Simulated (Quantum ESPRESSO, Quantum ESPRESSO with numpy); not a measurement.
# Carriers in SnO2 (Cassiterite), part 4 of 4

How do electrons and holes move in SnO2 (Cassiterite)? Find the band edges, their curvature and the transport coefficients against doping.

Quantum ESPRESSO 7.5; DFT LDA, scalar-relativistic, plane waves, PseudoDojo norm-conserving pseudopotentials.

So far, gap on the ground-state mesh (eV): step 2 (a first look on a coarse mesh) 1.13.

## Step 6: Transport from the interpolated bands

Boltzmann transport with one relaxation time: doping only moves the chemical potential, and τ drops out of the Seebeck and Hall coefficients.

This step: DFT LDA, scalar-relativistic, plane waves, PseudoDojo norm-conserving pseudopotentials (Quantum ESPRESSO with numpy post-processing).

This step gave:

| Property | Result |
| --- | --- |
| hole density-of-states mass at 300 K | 1.48 m_e, all valleys |
| electron density-of-states mass at 300 K | 0.192 m_e, all valleys; rough where light |
| gap used | 1.126 eV |

Rigid bands, constant relaxation time; rows that the mesh does not resolve are left out; y agrees with x. Transport, by row, the first 40 of 44 rows:

```tsv
T (K)	doping (cm^-3, + holes)	mu - E_VBM (eV)	S x (uV/K)	S z (uV/K)	sigma/tau x (1/(Ω m s))	sigma/tau z (1/(Ω m s))	kappa_e/tau x (W/(m K s))	kappa_e/tau z (W/(m K s))	S² sigma/tau x (W/(m K² s))	S² sigma/tau z (W/(m K² s))	R_H, B along z (cm³/C)	Lorenz number (1e-8 V²/K²)	conductivity mass (m_e)	minority/majority carriers	mean S with tau ~ 1/DOS (uV/K)
300	-1.00e21	2.351	-7.6	-10.6	6.72e19	8.02e19	4.84e14	5.76e14	3.89e9	9.05e9	-0.00619	2.4	0.394	1.40e-41	-1.4
300	-3.00e20	1.779	-16.2	-19.8	2.55e19	3.12e19	1.90e14	2.31e14	6.67e9	1.22e10	-0.021	2.48	0.309	1.90e-31	-6.7
300	-1.00e20	1.477	-29.9	-31.2	1.03e19	1.25e19	7.51e13	8.68e13	9.18e9	1.22e10	-0.0628	2.39	0.256	7.00e-26	-12.3
300	-3.00e18	1.147	-195.2	-197	4.01e17	4.49e17	2.34e12	2.63e12	1.53e10	1.74e10	-2.09	1.95	0.203	8.00e-19	-148.7
300	-1.00e18	1.111	-282.2	-284.9	1.35e17	1.51e17	7.65e11	8.51e11	1.08e10	1.22e10	-6.25	1.88	0.201	9.90e-18	-229.7
300	-1.00e17	1.048	-476.8	-480.1	1.36e16	1.51e16	7.57e10	8.37e10	3.10e9	3.48e9	-62.4	1.85	0.199	1.10e-15	-421.6
300	1.00e17	0.158	740.1	741.9	2.01e15	1.44e15	1.11e10	8.05e9	1.10e9	7.90e8	62.9	1.85	1.55	1.20e-15	686.4
300	1.00e18	0.0983	541.8	543.6	2.01e16	1.44e16	1.11e11	8.06e10	5.89e9	4.24e9	6.29	1.85	1.55	1.10e-17	488.2
300	3.00e18	0.0695	447.6	449.4	6.02e16	4.30e16	3.33e11	2.42e11	1.21e10	8.69e9	2.1	1.85	1.55	1.30e-18	394.1
300	1.00e19	0.037	345.3	347	2.00e17	1.43e17	1.11e12	8.10e11	2.38e10	1.72e10	0.629	1.87	1.56	1.10e-19	292.3
300	3.00e19	0.0049	254.6	256.3	5.94e17	4.26e17	3.37e12	2.45e12	3.85e10	2.80e10	0.21	1.9	1.57	1.00e-20	203.1
300	1.00e20	-0.0387	163.4	165.1	1.92e18	1.38e18	1.15e13	8.38e12	5.12e10	3.77e10	0.0629	2	1.62	5.70e-22	115.8
300	3.00e20	-0.0978	96.9	98.9	5.37e18	3.90e18	3.47e13	2.59e13	5.03e10	3.82e10	0.021	2.17	1.73	1.90e-23	55.9
300	1.00e21	-0.2073	49.7	56.7	1.52e19	1.16e19	1.05e14	8.41e13	3.77e10	3.74e10	0.00629	2.33	2.01	8.40e-26	19.4
600	-3.00e20	1.774	-33.4	-33.8	2.56e19	3.12e19	3.69e14	4.49e14	2.86e10	3.56e10	-0.0209	2.4	0.308	5.90e-16	-12.8
600	-1.00e20	1.469	-59.9	-62.1	1.02e19	1.22e19	1.41e14	1.68e14	3.66e10	4.70e10	-0.0627	2.3	0.259	6.50e-13	-29.1
600	-3.00e19	1.279	-114.5	-117.2	3.48e18	4.02e18	4.37e13	5.11e13	4.57e10	5.53e10	-0.209	2.1	0.231	8.50e-11	-76.4
600	-1.00e19	1.176	-187.4	-189.9	1.23e18	1.40e18	1.43e13	1.66e13	4.31e10	5.05e10	-0.627	1.96	0.219	1.90e-9	-143.4
600	-3.00e18	1.095	-281.9	-284.5	3.77e17	4.28e17	4.22e12	4.88e12	3.00e10	3.46e10	-2.09	1.88	0.215	3.00e-8	-232.8
600	-1.00e18	1.033	-373.7	-376.4	1.27e17	1.43e17	1.40e12	1.61e12	1.77e10	2.03e10	-6.27	1.86	0.213	3.00e-7	-322.6
600	-1.00e17	0.9119	-570.8	-573.5	1.27e16	1.44e16	1.40e11	1.61e11	4.14e9	4.73e9	-62.7	1.85	0.213	3.10e-5	-518.7
600	1.00e17	0.3752	837.3	844.4	1.78e15	1.31e15	2.04e10	1.73e10	1.24e9	9.32e8	63.8	1.99	1.74	3.10e-5	764.8
600	1.00e18	0.256	639.4	646.8	1.77e16	1.31e16	1.92e11	1.58e11	7.25e9	5.46e9	6.39	1.86	1.74	3.10e-7	578.3
600	3.00e18	0.199	544.9	552.3	5.32e16	3.92e16	5.75e11	4.75e11	1.58e10	1.19e10	2.13	1.86	1.74	3.40e-8	483.9
600	1.00e19	0.1359	441.7	449.1	1.77e17	1.30e17	1.92e12	1.58e12	3.45e10	2.63e10	0.639	1.86	1.75	3.10e-9	380.9
600	3.00e19	0.0768	348.5	356.1	5.28e17	3.89e17	5.75e12	4.77e12	6.41e10	4.94e10	0.213	1.88	1.76	3.20e-10	288
600	1.00e20	0.0068	249.7	257.9	1.72e18	1.28e18	1.91e13	1.60e13	1.08e11	8.51e10	0.0639	1.91	1.79	2.50e-11	190.4
600	3.00e20	-0.0705	167.4	177.6	4.92e18	3.70e18	5.69e13	4.86e13	1.38e11	1.17e11	0.0213	2	1.87	1.90e-12	110.8
600	1.00e21	-0.1906	95.2	111.5	1.42e19	1.14e19	1.78e14	1.62e14	1.29e11	1.42e11	0.00641	2.17	2.12	5.50e-14	44.1
900	-3.00e20	1.766	-50.1	-50.1	2.54e19	3.10e19	5.37e14	6.49e14	6.36e10	7.79e10	-0.0209	2.34	0.31	1.30e-10	-20.1
900	-1.00e20	1.456	-88.1	-90.5	1.00e19	1.20e19	1.98e14	2.36e14	7.77e10	9.81e10	-0.063	2.19	0.264	2.10e-8	-47.5
900	-3.00e19	1.253	-156.8	-160	3.35e18	3.91e18	6.01e13	7.11e13	8.23e10	1.00e11	-0.21	2.01	0.239	9.40e-7	-109.7
900	-1.00e19	1.131	-237.9	-241.2	1.17e18	1.35e18	1.99e13	2.34e13	6.60e10	7.83e10	-0.63	1.91	0.23	1.40e-5	-187.6
900	-3.00e18	1.023	-336.3	-339.6	3.56e17	4.09e17	5.94e12	6.97e12	4.02e10	4.72e10	-2.1	1.87	0.226	1.80e-4	-283.8
900	-1.00e18	0.9341	-428.9	-432.3	1.19e17	1.37e17	2.04e12	2.37e12	2.20e10	2.56e10	-6.29	1.91	0.225	0.0017	-376
900	-1.00e17	0.7646	-586.4	-598.6	1.40e16	1.60e16	8.20e11	7.43e11	4.82e9	5.73e9	-52.7	6.01	-	0.13	-560.2
900	1.00e17	0.608	38.5	-116.7	3.62e15	3.50e15	2.35e12	2.23e12	5370000	47600000	-91.4	71.6	-	0.13	-678.8
900	1.00e18	0.4402	677.7	684.1	1.57e16	1.23e16	7.81e11	8.56e11	7.23e9	5.77e9	5.75	6.13	1.93	0.0018	226.9
900	3.00e18	0.355	603.2	619.2	4.66e16	3.63e16	9.32e11	9.22e11	1.69e10	1.39e10	2.16	2.39	1.96	2.00e-4	479.7
900	1.00e19	0.2611	502.1	519.2	1.55e17	1.21e17	2.56e12	2.44e12	3.90e10	3.25e10	0.657	1.95	1.97	1.80e-5	429.5
```

Mean of the diagonal. The Seebeck coefficient by p-type doping:

```tsv
p-type doping (cm^-3)	300 K (μV/K)	600 K (μV/K)	900 K (μV/K)
1.0e17	741	840	-13.2
1.0e18	542	642	680
3.0e18	448	547	608
1.0e19	346	444	508
3.0e19	255	351	414
1.0e20	164	252	314
3.0e20	97.5	171	227
1.0e21	52.1	101	146
```

The density of states has structure finer than the step of the table below, so its rows give means over 0.1 eV, whole bins alone (the curve runs from -1.5 to 2.62 eV). Peaks (eV: height): -1.24: 10.0, -1.10: 9.21, -0.84: 12.4.

Table of density of states by energy, zero at the valence-band maximum; means over each step:

```tsv
energy (eV)	density of states (states/eV/cell)
-1.4	6.09
-1.3	9.23
-1.2	7.38
-1.1	8.31
-1.0	6.52
-0.9	9.86
-0.8	11.7
-0.7	5.94
-0.6	2.86
-0.5	2.15
-0.4	1.41
-0.3	0.902
-0.2	0.577
-0.1	0.324
0.0	0.0650
0.1	0
0.2	0
0.3	0
0.4	0
0.5	0
0.6	0
0.7	0
0.8	0
0.9	0
1.0	0
1.1	0.00110
1.2	0.0114
1.3	0.0207
1.4	0.0284
1.5	0.0374
1.6	0.0440
1.7	0.0543
1.8	0.0623
1.9	0.0690
2.0	0.0813
2.1	0.0922
2.2	0.102
2.3	0.109
2.4	0.122
2.5	0.136
```

The hot, lightly doped rows show conduction by both carriers. Its onset is set by the gap, which a semilocal level does not get right.

Settings: bands on 10×10×16 points, 1241 star functions (5 a point), sums on 60×60×90; no shift of the gap.

The thermal density-of-states mass of electrons, 0.19 mₑ, agrees with 0.20 mₑ from the curvature and the valley count.

## Step 7: Results

| Quantity | Value |
| --- | --- |
| gap | 1.126 eV, direct |
| valence-band maximum | Γ |
| conduction-band minimum | Γ |
| electron masses (mₑ) | 0.18, 0.203, 0.203 |
| hole masses (mₑ) | 1.26, 1.26, 1.75 |
| Seebeck coefficient at 300 K, p-type 1e19 cm⁻³ (x, y, z) | 345, 345, 347 µV/K |

In words: SnO2 (Cassiterite) has a direct gap of 1.13 eV at this level, from Γ to Γ, with conductivity masses of 0.20 mₑ (from the curvature) for electrons and 1.4 mₑ for holes. The conduction valley is nearly isotropic. At 1e20 cm⁻³ and 300 K the power factor over τ is larger for holes, by a factor of 4.6; equal relaxation times are assumed, which favours heavy bands. At low doping and high temperature, carriers excited across this gap cut the Seebeck coefficient and raise the Lorenz number. Between 1e17 and 1e18 cm⁻³ the Seebeck coefficient of holes falls by 198 µV/K, the (k/e) ln 10 = 198 µV/K a decade of a non-degenerate gas. The Lorenz number goes from 1.85 there (1.86 for one parabolic band at constant τ) to 2.33 at 1e21 cm⁻³, near the degenerate limit of 2.44, in 1e-8 V²/K². Semilocal functionals usually give gaps that are too small, and light masses that are too light along with them. Spin–orbit coupling is left out, which can shift and split bands of the heavier elements.

Calculation against experiment:

| quantity | measured | LDA PseudoDojo norm-conserving, Quantum ESPRESSO |
| --- | --- | --- |
| band gap (least gap) (eV) | 3.6 | 1.13 (-2.47 eV) |

Measured values from pmc:9565917 (2022).

How well it matches: The band gap is off by -2.47 eV. Local and semilocal functionals usually give gaps below the measured ones. Spin-orbit coupling, left out here, can change the gap with such heavy elements. Zero-point and thermal motion shift the measured gap.

Measured cost of this study's runs, whether or not they are used above (Quantum ESPRESSO's pw.x, LDA, SnO2, 6 atoms, cutoff 84 Ry), all on 4 MPI ranks of Intel Xeon at 2.70GHz, shared host:

| run | k-mesh | dense mesh | wall time |
| --- | --- | --- | --- |
| SCF | 4×4×6 | – | 22 s |
| SCF | 6×6×8 | – | 57 s |
| states at fixed density | 10×10×16 | 10×10×16 | 1.8 min |
| bands at fixed density | – | – | 61 s |

Each time is that of one step. Some steps read the files of earlier runs, which need not all be listed here.

[Launcher and loader lines and one remark on files are left out of these logs.]

[Logs are printed without paths, hosts, clocks, repeated set-up lines and the standing remarks that a program may print on its own settings, such as how far it seeks lower states.]

[Hosts, paths, dates, database ids (printed as entryN), source tags and the programs' standing remarks are cut or masked in the printed files.]
